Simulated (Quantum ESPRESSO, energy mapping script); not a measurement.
**VS2 monolayer: exchange couplings from total energies**

How strongly do the moments of VS2 monolayer couple under LDA+U (4 eV), QE, GBRV? The plan is to run several orders and fit a Heisenberg model.

Program: Quantum ESPRESSO 7.5. Level of theory: LDA with U = 4 eV on V d, ortho-atomic projectors; plane waves, U on orthogonalised atomic orbitals unless named otherwise, collinear spin, no spin–orbit coupling. Results are calculated unless marked as measured.

### 1. The structure

The cell holds 3 atoms: 1 V and 2 S. Cell: a = 3.188 Å, b = 3.188 Å, c = 17.962 Å, α = 90.0°, β = 90.0°, γ = 120.0°. It derives from VS2. one layer cut from the bulk crystal, unrelaxed, 15 A of vacuum. Vacuum lies along c.

The cell comes from a database of computed structures, and need not be the one that the compound takes in experiment.

The U corrects the self-interaction that lets semilocal functionals spread d and f electrons too far. Its value here is typed, not computed. These runs use Quantum ESPRESSO.

### 2. Parallel start in cell A (6 atoms)

The parallel order is the zero of energy for this cell and mesh.

The potential files are GBRV's for LDA; pw.x takes the functional from them.

The input, pw.in:

```
&control
  calculation = 'scf'
  prefix = 'pw'
  outdir = './tmp/'
  pseudo_dir = './pseudo/'
  verbosity = 'low'
/
&system
  ibrav = 0
  nat = 6
  ntyp = 2
  ecutwfc = 45
  ecutrho = 360
  nbnd = 39
  occupations = 'smearing'
  smearing = 'fd'
  degauss = 0.00367493
  nspin = 2
  starting_magnetization(1) = 0.1538
/
&electrons
  conv_thr = 1.5e-08
  electron_maxstep = 120
  mixing_beta = 0.3
  mixing_mode = 'plain'
/
ATOMIC_SPECIES
  V 50.9415 V.upf
  S 32.0600 S.upf
CELL_PARAMETERS angstrom
  3.18781779 0.00000000 0.00000000
  -3.18781779 5.52146237 0.00000000
  0.00000000 0.00000000 17.96166500
ATOMIC_POSITIONS crystal
  V 0.33333300 0.33333350 0.50000000
  V 0.33333300 0.83333350 0.50000000
  S 0.66666633 0.16666683 0.58244400
  S 0.66666633 0.66666683 0.58244400
  S 0.66666633 0.16666683 0.41755600
  S 0.66666633 0.66666683 0.41755600
K_POINTS automatic
  10 5 1 0 0 0
HUBBARD {ortho-atomic}
U V-3d 4
```

Started as:

```
$ OMP_NUM_THREADS=1 mpirun -n 4 pw.x -nk 4 -in pw.in > pw.out
```

The log of the run:

```text
Program PWSCF v.7.5 starts
[...]
unit-cell volume          =    2133.4909 (a.u.)^3
     number of atoms/cell      =            6
[...]
number of electrons       =        50.00
     number of Kohn-Sham states=           39
     kinetic-energy cutoff     =      45.0000  Ry
     charge density cutoff     =     360.0000  Ry
     scf convergence threshold =      1.5E-08
[...]
Exchange-correlation=  SLA  PZ   NOGX NOGC
[...]
Hubbard projectors: ortho-atomic
     Hubbard parameters of DFT+U (Dudarev formulation) in eV:
[...]
atomic species   magnetization
[...]
4 Sym. Ops. (no inversion) found
[...]
number of k points=    18  Fermi-Dirac smearing, width (Ry)=  0.0037
[...]
Number of occupied Hubbard levels =    6.0000
     Atomic wfc used for Hubbard projectors are orthogonalized
[...]
iteration #  1     ecut=    45.00 Ry     beta= 0.30
[...]
Number of occupied Hubbard levels =    6.7989
[...]
total energy              =    -386.19925671 Ry
     estimated scf accuracy    <       0.35755105 Ry
     total magnetization       =     2.00 Bohr mag/cell
     absolute magnetization    =     4.59 Bohr mag/cell
     iteration #  2     ecut=    45.00 Ry     beta= 0.30
[...]
total energy              =    -386.21656967 Ry
     estimated scf accuracy    <       0.45533749 Ry
     total magnetization       =     2.11 Bohr mag/cell
     absolute magnetization    =     4.62 Bohr mag/cell
     iteration #  3     ecut=    45.00 Ry     beta= 0.30
[...]
total energy              =    -386.26643138 Ry
     estimated scf accuracy    <       0.05964526 Ry
     total magnetization       =     2.00 Bohr mag/cell
     absolute magnetization    =     4.10 Bohr mag/cell
     iteration #  4     ecut=    45.00 Ry     beta= 0.30
[...]
total energy              =    -386.27743231 Ry
     estimated scf accuracy    <       0.01007169 Ry
     total magnetization       =     2.00 Bohr mag/cell
     absolute magnetization    =     4.19 Bohr mag/cell
     iteration #  5     ecut=    45.00 Ry     beta= 0.30
[...]
total energy              =    -386.27996810 Ry
     estimated scf accuracy    <       0.00543998 Ry
     total magnetization       =     2.00 Bohr mag/cell
     absolute magnetization    =     4.11 Bohr mag/cell
     iteration #  6     ecut=    45.00 Ry     beta= 0.30
[...]
total energy              =    -386.28022499 Ry
     estimated scf accuracy    <       0.00180526 Ry
     total magnetization       =     2.00 Bohr mag/cell
     absolute magnetization    =     4.04 Bohr mag/cell
     iteration #  7     ecut=    45.00 Ry     beta= 0.30
[...]
total energy              =    -386.28033797 Ry
     estimated scf accuracy    <       0.00086050 Ry
     total magnetization       =     2.00 Bohr mag/cell
     absolute magnetization    =     4.02 Bohr mag/cell
     iteration #  8     ecut=    45.00 Ry     beta= 0.30
[...]
total energy              =    -386.28065122 Ry
     estimated scf accuracy    <       0.00023703 Ry
     total magnetization       =     2.00 Bohr mag/cell
     absolute magnetization    =     3.96 Bohr mag/cell
     iteration #  9     ecut=    45.00 Ry     beta= 0.30
[...]
total energy              =    -386.28077244 Ry
     estimated scf accuracy    <       0.00015659 Ry
     total magnetization       =     2.00 Bohr mag/cell
     absolute magnetization    =     3.90 Bohr mag/cell
     iteration # 10     ecut=    45.00 Ry     beta= 0.30
[...]
total energy              =    -386.28077522 Ry
     estimated scf accuracy    <       0.00004357 Ry
     total magnetization       =     2.00 Bohr mag/cell
     absolute magnetization    =     3.87 Bohr mag/cell
[...]
total energy              =    -386.28098808 Ry
[...]
iteration # 17     ecut=    45.00 Ry     beta= 0.30
[...]
total energy              =    -386.28097391 Ry
     estimated scf accuracy    <       0.00000456 Ry
     total magnetization       =     2.00 Bohr mag/cell
     absolute magnetization    =     3.70 Bohr mag/cell
     iteration # 18     ecut=    45.00 Ry     beta= 0.30
[...]
total energy              =    -386.28098976 Ry
     estimated scf accuracy    <       0.00000018 Ry
     total magnetization       =     2.00 Bohr mag/cell
     absolute magnetization    =     3.70 Bohr mag/cell
     iteration # 19     ecut=    45.00 Ry     beta= 0.30
[...]
total energy              =    -386.28099193 Ry
[...]
-0.000  1.000 -0.000  0.000 -0.000
     occupation matrix ns (before diag.):
       0.666 -0.000 -0.000  0.000  0.000
      -0.000  0.498  0.000  0.000  0.000
      -0.000  0.000  0.498  0.000  0.000
       0.000  0.000  0.000  0.492 -0.000
[...]
SPIN  2
     eigenvalues:
[...]
eigenvectors (columns):
[...]
occupation matrix ns (before diag.):
[...]
------------------------ ATOM    2 ------------------------
     Tr[ns(  2)] (up, down, total) =   2.64764  1.14255  3.79020
     Atomic magnetic moment for atom   2 =   1.50509
     SPIN  1
     eigenvalues:
[...]
eigenvectors (columns):
[...]
occupation matrix ns (before diag.):
[...]
SPIN  2
     eigenvalues:
[...]
eigenvectors (columns):
[...]
occupation matrix ns (before diag.):
       0.078 -0.000 -0.000 -0.000  0.000
      -0.000  0.361  0.000  0.000  0.000
      -0.000  0.000  0.361  0.000  0.000
      -0.000  0.000  0.000  0.171 -0.000
       0.000  0.000  0.000 -0.000  0.171
     Number of occupied Hubbard levels =    7.5804
 ------ SPIN UP ------------
          k = 0.0000 0.0000 0.0000 ( 10863 PWs)   bands (ev):
   -66.0083 -65.9926 -40.3400 -40.2324 -40.1992 -40.1992 -39.9964 -39.9700
   -15.4036 -13.9844 -13.5603 -12.8072  -7.1271  -6.8864  -5.9468  -5.1890
    -4.0681  -3.8240  -3.8239  -2.7538  -2.7382  -2.7291  -2.7291  -2.5575
    -2.4991  -1.9451  -0.6394  -0.5834   1.0307   1.0307   1.1867   1.1867
     1.6019   1.8372   4.0619   4.1026   4.5655   4.9018   5.4532
          k = 0.0000 0.1155 0.0000 ( 10900 PWs)   bands (ev):
   -66.0068 -65.9941 -40.3267 -40.2292 -40.2129 -40.2024 -39.9939 -39.9725
   -15.2660 -13.8949 -13.7956 -12.9522  -6.8041  -6.7398  -5.6372  -5.2564
    -4.1104  -3.9685  -3.7221  -3.3158  -2.9003  -2.7023  -2.6743  -2.6685
    -2.2997  -2.0105  -0.4896  -0.4669   0.7110   0.7386   0.9774   1.1609
     1.3685   1.7961   4.2993   4.6113   4.7539   5.2305   5.8308
          k = 0.0000 0.2309 0.0000 ( 10926 PWs)   bands (ev):
   -66.0028 -65.9979 -40.2919 -40.2484 -40.2209 -40.2107 -39.9873 -39.9791
   -14.8786 -14.3286 -13.6435 -13.2889  -6.3631  -6.1924  -5.3997  -4.8744
[...]
1.4297   1.6626   4.8412   5.2932   5.4020   5.8142   6.0991
          k = 0.1000 0.0577 0.0000 ( 10886 PWs)   bands (ev):
[...]
1.3563   1.7417   4.2993   4.3461   4.7539   5.2305   5.8308
          k = 0.1000 0.1732 0.0000 ( 10909 PWs)   bands (ev):
[...]
1.3812   1.7578   4.6841   5.1177   5.2439   5.6626   6.4780
          k = 0.1000 0.2887 0.0000 ( 10906 PWs)   bands (ev):
[...]
1.6293   1.6293   5.3379   5.3381   5.8009   5.8010   6.3451
          k = 0.2000 0.1155 0.0000 ( 10876 PWs)   bands (ev):
[...]
1.4297   1.8091   4.8412   4.8980   5.2932   5.8142   6.5508
          k = 0.2000 0.2309 0.0000 ( 10902 PWs)   bands (ev):
[...]
1.6293   1.7686   5.3380   5.7325   5.8009   6.3458   6.4172
          k = 0.2000 0.0000 0.0000 ( 10881 PWs)   bands (ev):
[...]
1.3812   1.8158   4.4209   4.6841   5.1177   5.6626   6.4780
          k = 0.3000 0.1732 0.0000 ( 10868 PWs)   bands (ev):
[...]
1.6626   1.8091   4.8980   5.4020   6.0991   6.3030   6.5057
[...]
k = 0.3000-0.0577 0.0000 ( 10863 PWs)   bands (ev):
[...]
k =-0.5000-0.2887 0.0000 ( 10852 PWs)   bands (ev):
[...]
k =-0.5000-0.1732 0.0000 ( 10842 PWs)   bands (ev):
[...]
k =-0.5000-0.0577 0.0000 ( 10818 PWs)   bands (ev):
[...]
------ SPIN DOWN ----------
[...]
k = 0.3000 0.1732 0.0000 ( 10868 PWs)   bands (ev):
[...]
k = 0.3000 0.2887 0.0000 ( 10868 PWs)   bands (ev):
[...]
k = 0.3000-0.0577 0.0000 ( 10863 PWs)   bands (ev):
[...]
k = 0.4000 0.2309 0.0000 ( 10856 PWs)   bands (ev):
[...]
k = 0.4000 0.4619 0.0000 ( 10840 PWs)   bands (ev):
[...]
2.5642   2.7029   4.7503   5.5012   6.6142   6.6249   6.9707
          k = 0.4000 0.0000 0.0000 ( 10859 PWs)   bands (ev):
[...]
2.6121   2.7956   4.9625   5.9239   6.2200   6.5435   6.6848
          k =-0.5000-0.2887 0.0000 ( 10852 PWs)   bands (ev):
[...]
2.5938   2.5939   4.3510   4.3510   6.1685   6.5260   6.5261
          k =-0.5000-0.1732 0.0000 ( 10842 PWs)   bands (ev):
[...]
-0.2877  -0.2877   1.6702   1.6703   2.1855   2.1856   2.2374   2.2374
     2.5655   2.5656   4.6360   4.6360   6.8967   7.0003   7.0003
          k =-0.5000-0.0577 0.0000 ( 10818 PWs)   bands (ev):
   -64.7067 -64.7066 -39.0920 -39.0919 -39.0244 -39.0244 -38.6907 -38.6906
   -13.6621 -13.6621 -12.9055 -12.9055  -6.2125  -6.2125  -5.5427  -5.5427
    -4.6887  -4.6887  -4.0634  -4.0634  -3.9664  -3.9664  -2.4576  -2.4576
    -0.0627  -0.0626   1.7514   1.7514   1.8039   1.8040   2.1116   2.1116
     2.6935   2.6935   5.2500   5.2501   6.9850   6.9850   7.2894
     the Fermi energy is    -1.6268 ev
!    total energy              =    -386.28099206 Ry
     estimated scf accuracy    <          2.2E-09 Ry
     smearing contrib. (-TS)   =      -0.00001650 Ry
     internal energy E=F+TS    =    -386.28097555 Ry
     The total energy is F=E-TS. E is the sum of the following terms:
     one-electron contribution =   -1853.20926775 Ry
     hartree contribution      =     926.71108148 Ry
     xc contribution           =     -72.44362920 Ry
     ewald contribution        =     612.06130756 Ry
     Hubbard energy            =       0.59953236 Ry
     total magnetization       =     2.00 Bohr mag/cell
     absolute magnetization    =     3.70 Bohr mag/cell
     convergence has been achieved in  21 iterations
=------------------------------------------------------------------------------=
   JOB DONE.
=------------------------------------------------------------------------------=
```

The job ended after 2.8 min (4 MPI ranks of Arm Neoverse V2, shared host; peak memory 1.8 GiB; 11 min of CPU time).

Spin moment in the sphere by atom:

| atom | spin moment in the sphere (μB) |
| --- | --- |
| V1 | 1.17 |
| V2 | 1.17 |
| S3 | -0.16 |
| S4 | -0.16 |
| S5 | -0.16 |
| S6 | -0.16 |

The run ends ferromagnetic.

### 3. Run 2 (compensated +−; cell A, 6 atoms)

This order reverses 4 of the 6 neighbours at 3.19 Å and 4 of the 6 neighbours at 5.52 Å, counted for an average magnetic atom.

pw.in: that of step 2 with these lines changed.

```diff
@@ -10,6 +10,6 @@
   nat = 6
-  ntyp = 2
+  ntyp = 3
   ecutwfc = 45
   ecutrho = 360
-  nbnd = 39
+  nbnd = 37
   occupations = 'smearing'
@@ -19,2 +19,3 @@
   starting_magnetization(1) = 0.1538
+  starting_magnetization(2) = -0.1538
 /
@@ -27,3 +28,4 @@
 ATOMIC_SPECIES
-  V 50.9415 V.upf
+  V1 50.9415 V.upf
+  V2 50.9415 V.upf
   S 32.0600 S.upf
@@ -34,4 +36,4 @@
 ATOMIC_POSITIONS crystal
-  V 0.33333300 0.33333350 0.50000000
-  V 0.33333300 0.83333350 0.50000000
+  V1 0.33333300 0.33333350 0.50000000
+  V2 0.33333300 0.83333350 0.50000000
   S 0.66666633 0.16666683 0.58244400
@@ -43,2 +45,3 @@
 HUBBARD {ortho-atomic}
-U V-3d 4
+U V1-3d 4
+U V2-3d 4
```

The log of the run:

```text
[banner, memory and clock lines left out]
Program PWSCF v.7.5 starts
[...]
unit-cell volume          =    2133.4909 (a.u.)^3
     number of atoms/cell      =            6
[...]
number of electrons       =        50.00
     number of Kohn-Sham states=           37
     kinetic-energy cutoff     =      45.0000  Ry
     charge density cutoff     =     360.0000  Ry
     scf convergence threshold =      1.5E-08
[...]
Exchange-correlation=  SLA  PZ   NOGX NOGC
[...]
Hubbard projectors: ortho-atomic
     Hubbard parameters of DFT+U (Dudarev formulation) in eV:
[...]
atomic species   magnetization
[...]
4 Sym. Ops. (no inversion) found
[...]
number of k points=    18  Fermi-Dirac smearing, width (Ry)=  0.0037
[...]
Number of occupied Hubbard levels =    6.0000
     Atomic wfc used for Hubbard projectors are orthogonalized
[...]
iteration #  1     ecut=    45.00 Ry     beta= 0.30
[...]
Number of occupied Hubbard levels =    6.9195
[...]
total energy              =    -386.18449098 Ry
     estimated scf accuracy    <       0.30408677 Ry
     total magnetization       =     0.00 Bohr mag/cell
     absolute magnetization    =     4.02 Bohr mag/cell
     iteration #  2     ecut=    45.00 Ry     beta= 0.30
[...]
total energy              =    -386.20764141 Ry
     estimated scf accuracy    <       0.31522966 Ry
     total magnetization       =     0.00 Bohr mag/cell
     absolute magnetization    =     4.01 Bohr mag/cell
     iteration #  3     ecut=    45.00 Ry     beta= 0.30
[...]
total energy              =    -386.24292527 Ry
     estimated scf accuracy    <       0.08094281 Ry
     total magnetization       =     0.00 Bohr mag/cell
     absolute magnetization    =     3.53 Bohr mag/cell
[...]
total energy              =    -386.26870781 Ry
[...]
iteration # 21     ecut=    45.00 Ry     beta= 0.30
[...]
total energy              =    -386.26870784 Ry
     estimated scf accuracy    <       0.00000002 Ry
     total magnetization       =    -0.00 Bohr mag/cell
     absolute magnetization    =     2.59 Bohr mag/cell
     iteration # 22     ecut=    45.00 Ry     beta= 0.30
[...]
Magnetic moment per site  (integrated on atomic sphere of radius R)
     atom   1 (R=0.306)  charge= 10.7039  magn=  0.9635
[...]
SPIN  2
     eigenvalues:
[...]
eigenvectors (columns):
[...]
occupation matrix ns (before diag.):
[...]
------------------------ ATOM    2 ------------------------
     Tr[ns(  2)] (up, down, total) =   1.28649  2.47010  3.75659
     Atomic magnetic moment for atom   2 =  -1.18362
     SPIN  1
     eigenvalues:
[...]
eigenvectors (columns):
[...]
occupation matrix ns (before diag.):
[...]
SPIN  2
     eigenvalues:
[...]
eigenvectors (columns):
[...]
occupation matrix ns (before diag.):
[...]
Number of occupied Hubbard levels =    7.5132
 ------ SPIN UP ------------
          k = 0.0000 0.0000 0.0000 ( 10863 PWs)   bands (ev):
   -65.9815 -64.9312 -40.3255 -40.2935 -39.7991 -39.4642 -39.4550 -38.4222
   -15.4545 -14.0504 -13.5959 -12.8475  -7.1057  -6.7377  -5.9203  -4.9364
    -3.8373  -3.2029  -3.1709  -2.7868  -2.7173  -2.6891  -2.4223  -2.2998
[...]
k = 0.0000 0.1155 0.0000 ( 10900 PWs)   bands (ev):
[...]
k = 0.0000 0.2309 0.0000 ( 10926 PWs)   bands (ev):
[...]
k = 0.3000-0.0577 0.0000 ( 10863 PWs)   bands (ev):
[...]
k =-0.5000-0.2887 0.0000 ( 10852 PWs)   bands (ev):
[...]
k =-0.5000-0.1732 0.0000 ( 10842 PWs)   bands (ev):
[...]
k =-0.5000-0.0577 0.0000 ( 10818 PWs)   bands (ev):
[...]
------ SPIN DOWN ----------
[...]
k = 0.3000-0.0577 0.0000 ( 10863 PWs)   bands (ev):
[...]
k = 0.4000 0.4619 0.0000 ( 10840 PWs)   bands (ev):
[...]
k = 0.4000 0.0000 0.0000 ( 10859 PWs)   bands (ev):
[...]
k =-0.5000-0.2887 0.0000 ( 10852 PWs)   bands (ev):
[...]
k =-0.5000-0.1732 0.0000 ( 10842 PWs)   bands (ev):
[...]
2.1523   2.4850   4.4144   4.4862   6.8220
          k =-0.5000-0.0577 0.0000 ( 10818 PWs)   bands (ev):
[...]
-5.0087  -4.7912  -4.2944  -4.2104  -4.1336  -3.9573  -2.5585  -2.5382
    -2.2867  -1.0804  -0.5059   0.8093   0.9255   0.9784   1.6464   1.9140
     2.0971   2.6047   5.0110   5.0143   6.8437
     the Fermi energy is    -1.6888 ev
!    total energy              =    -386.26870787 Ry
     estimated scf accuracy    <          7.1E-09 Ry
     smearing contrib. (-TS)   =      -0.00000531 Ry
     internal energy E=F+TS    =    -386.26870256 Ry
     The total energy is F=E-TS. E is the sum of the following terms:
     one-electron contribution =   -1853.02956545 Ry
     hartree contribution      =     926.56961205 Ry
     xc contribution           =     -72.43629029 Ry
     ewald contribution        =     612.06130756 Ry
     Hubbard energy            =       0.56623358 Ry
     total magnetization       =    -0.00 Bohr mag/cell
     absolute magnetization    =     2.59 Bohr mag/cell
     convergence has been achieved in  22 iterations
```

Run time: 2.9 min. Hardware: 4 MPI ranks; peak memory 1.9 GiB.

Spin moment in the sphere by atom:

| atom | spin moment in the sphere (μB) |
| --- | --- |
| V1 | 0.964 |
| V2 | -0.964 |
| S3 | -0.051 |
| S4 | 0.051 |
| S5 | -0.051 |
| S6 | 0.051 |

The run ends antiferromagnetic, 83.53 meV a magnetic atom above the parallel order of its cell, a difference that unlike orbital or electronic states can set, not exchange alone.

### 4. Run 3 (parallel; cell B, 9 atoms)

The parallel order again, as the reference for this cell.

The input, pw.in:

```
&control
  calculation = 'scf'
  prefix = 'pw'
  outdir = './tmp/'
  pseudo_dir = './pseudo/'
  verbosity = 'low'
/
&system
  ibrav = 0
  nat = 9
  ntyp = 2
  ecutwfc = 45
  ecutrho = 360
  nbnd = 57
  occupations = 'smearing'
  smearing = 'fd'
  degauss = 0.00367493
  nspin = 2
  starting_magnetization(1) = 0.1538
/
&electrons
  conv_thr = 2.2e-08
  electron_maxstep = 120
  mixing_beta = 0.3
  mixing_mode = 'plain'
/
ATOMIC_SPECIES
  V 50.9415 V.upf
  S 32.0600 S.upf
CELL_PARAMETERS angstrom
  3.18781779 0.00000000 0.00000000
  -4.78172668 8.28219355 0.00000000
  0.00000000 0.00000000 17.96166500
ATOMIC_POSITIONS crystal
  V 0.33333300 0.22222233 0.50000000
  V 0.33333300 0.55555567 0.50000000
  V 0.33333300 0.88888900 0.50000000
  S 0.66666633 0.11111122 0.58244400
  S 0.66666633 0.44444456 0.58244400
  S 0.66666633 0.77777789 0.58244400
  S 0.66666633 0.11111122 0.41755600
  S 0.66666633 0.44444456 0.41755600
  S 0.66666633 0.77777789 0.41755600
K_POINTS automatic
  9 3 1 0 0 0
HUBBARD {ortho-atomic}
U V-3d 4
```

The log of the run:

```text
[banner, memory and clock lines left out]
Program PWSCF v.7.5 starts
[...]
unit-cell volume          =    3200.2364 (a.u.)^3
     number of atoms/cell      =            9
[...]
number of electrons       =        75.00
     number of Kohn-Sham states=           57
     kinetic-energy cutoff     =      45.0000  Ry
     charge density cutoff     =     360.0000  Ry
[...]
The total energy is F=E-TS. E is the sum of the following terms:
     one-electron contribution =   -2779.82613154 Ry
     hartree contribution      =    1390.07716191 Ry
     xc contribution           =    -108.66564418 Ry
     ewald contribution        =     918.09196207 Ry
     Hubbard energy            =       0.90135948 Ry
     total magnetization       =     3.00 Bohr mag/cell
     absolute magnetization    =     5.59 Bohr mag/cell
     convergence has been achieved in  22 iterations
[key lines of the parts left out:]
!    total energy              =    -579.42135177 Ry
the Fermi energy is    -1.6266 ev
```

Wall time 3.9 min (4 MPI ranks); peak memory 2.8 GiB.

The run ends ferromagnetic. For each magnetic atom its energy differs from the parallel run of the first cell by 0.70 meV, an error that one common reference would have brought in.

(Part 1 of 2 ends here.)

[Logs and program files are shortened in this print: banners, set-up blocks, solver, clock and traceback lines can be left out without a mark of their own.]

[Logs are printed without paths, hosts, clocks, repeated set-up lines and the standing remarks that a program may print on its own settings, such as how far it seeks lower states.]

[Hosts, paths, dates, database ids (printed as entryN), source tags and the programs' standing remarks are cut or masked in the printed files.]

[Where a cell is said to come from a database of computed structures, the database is the Materials Project.]
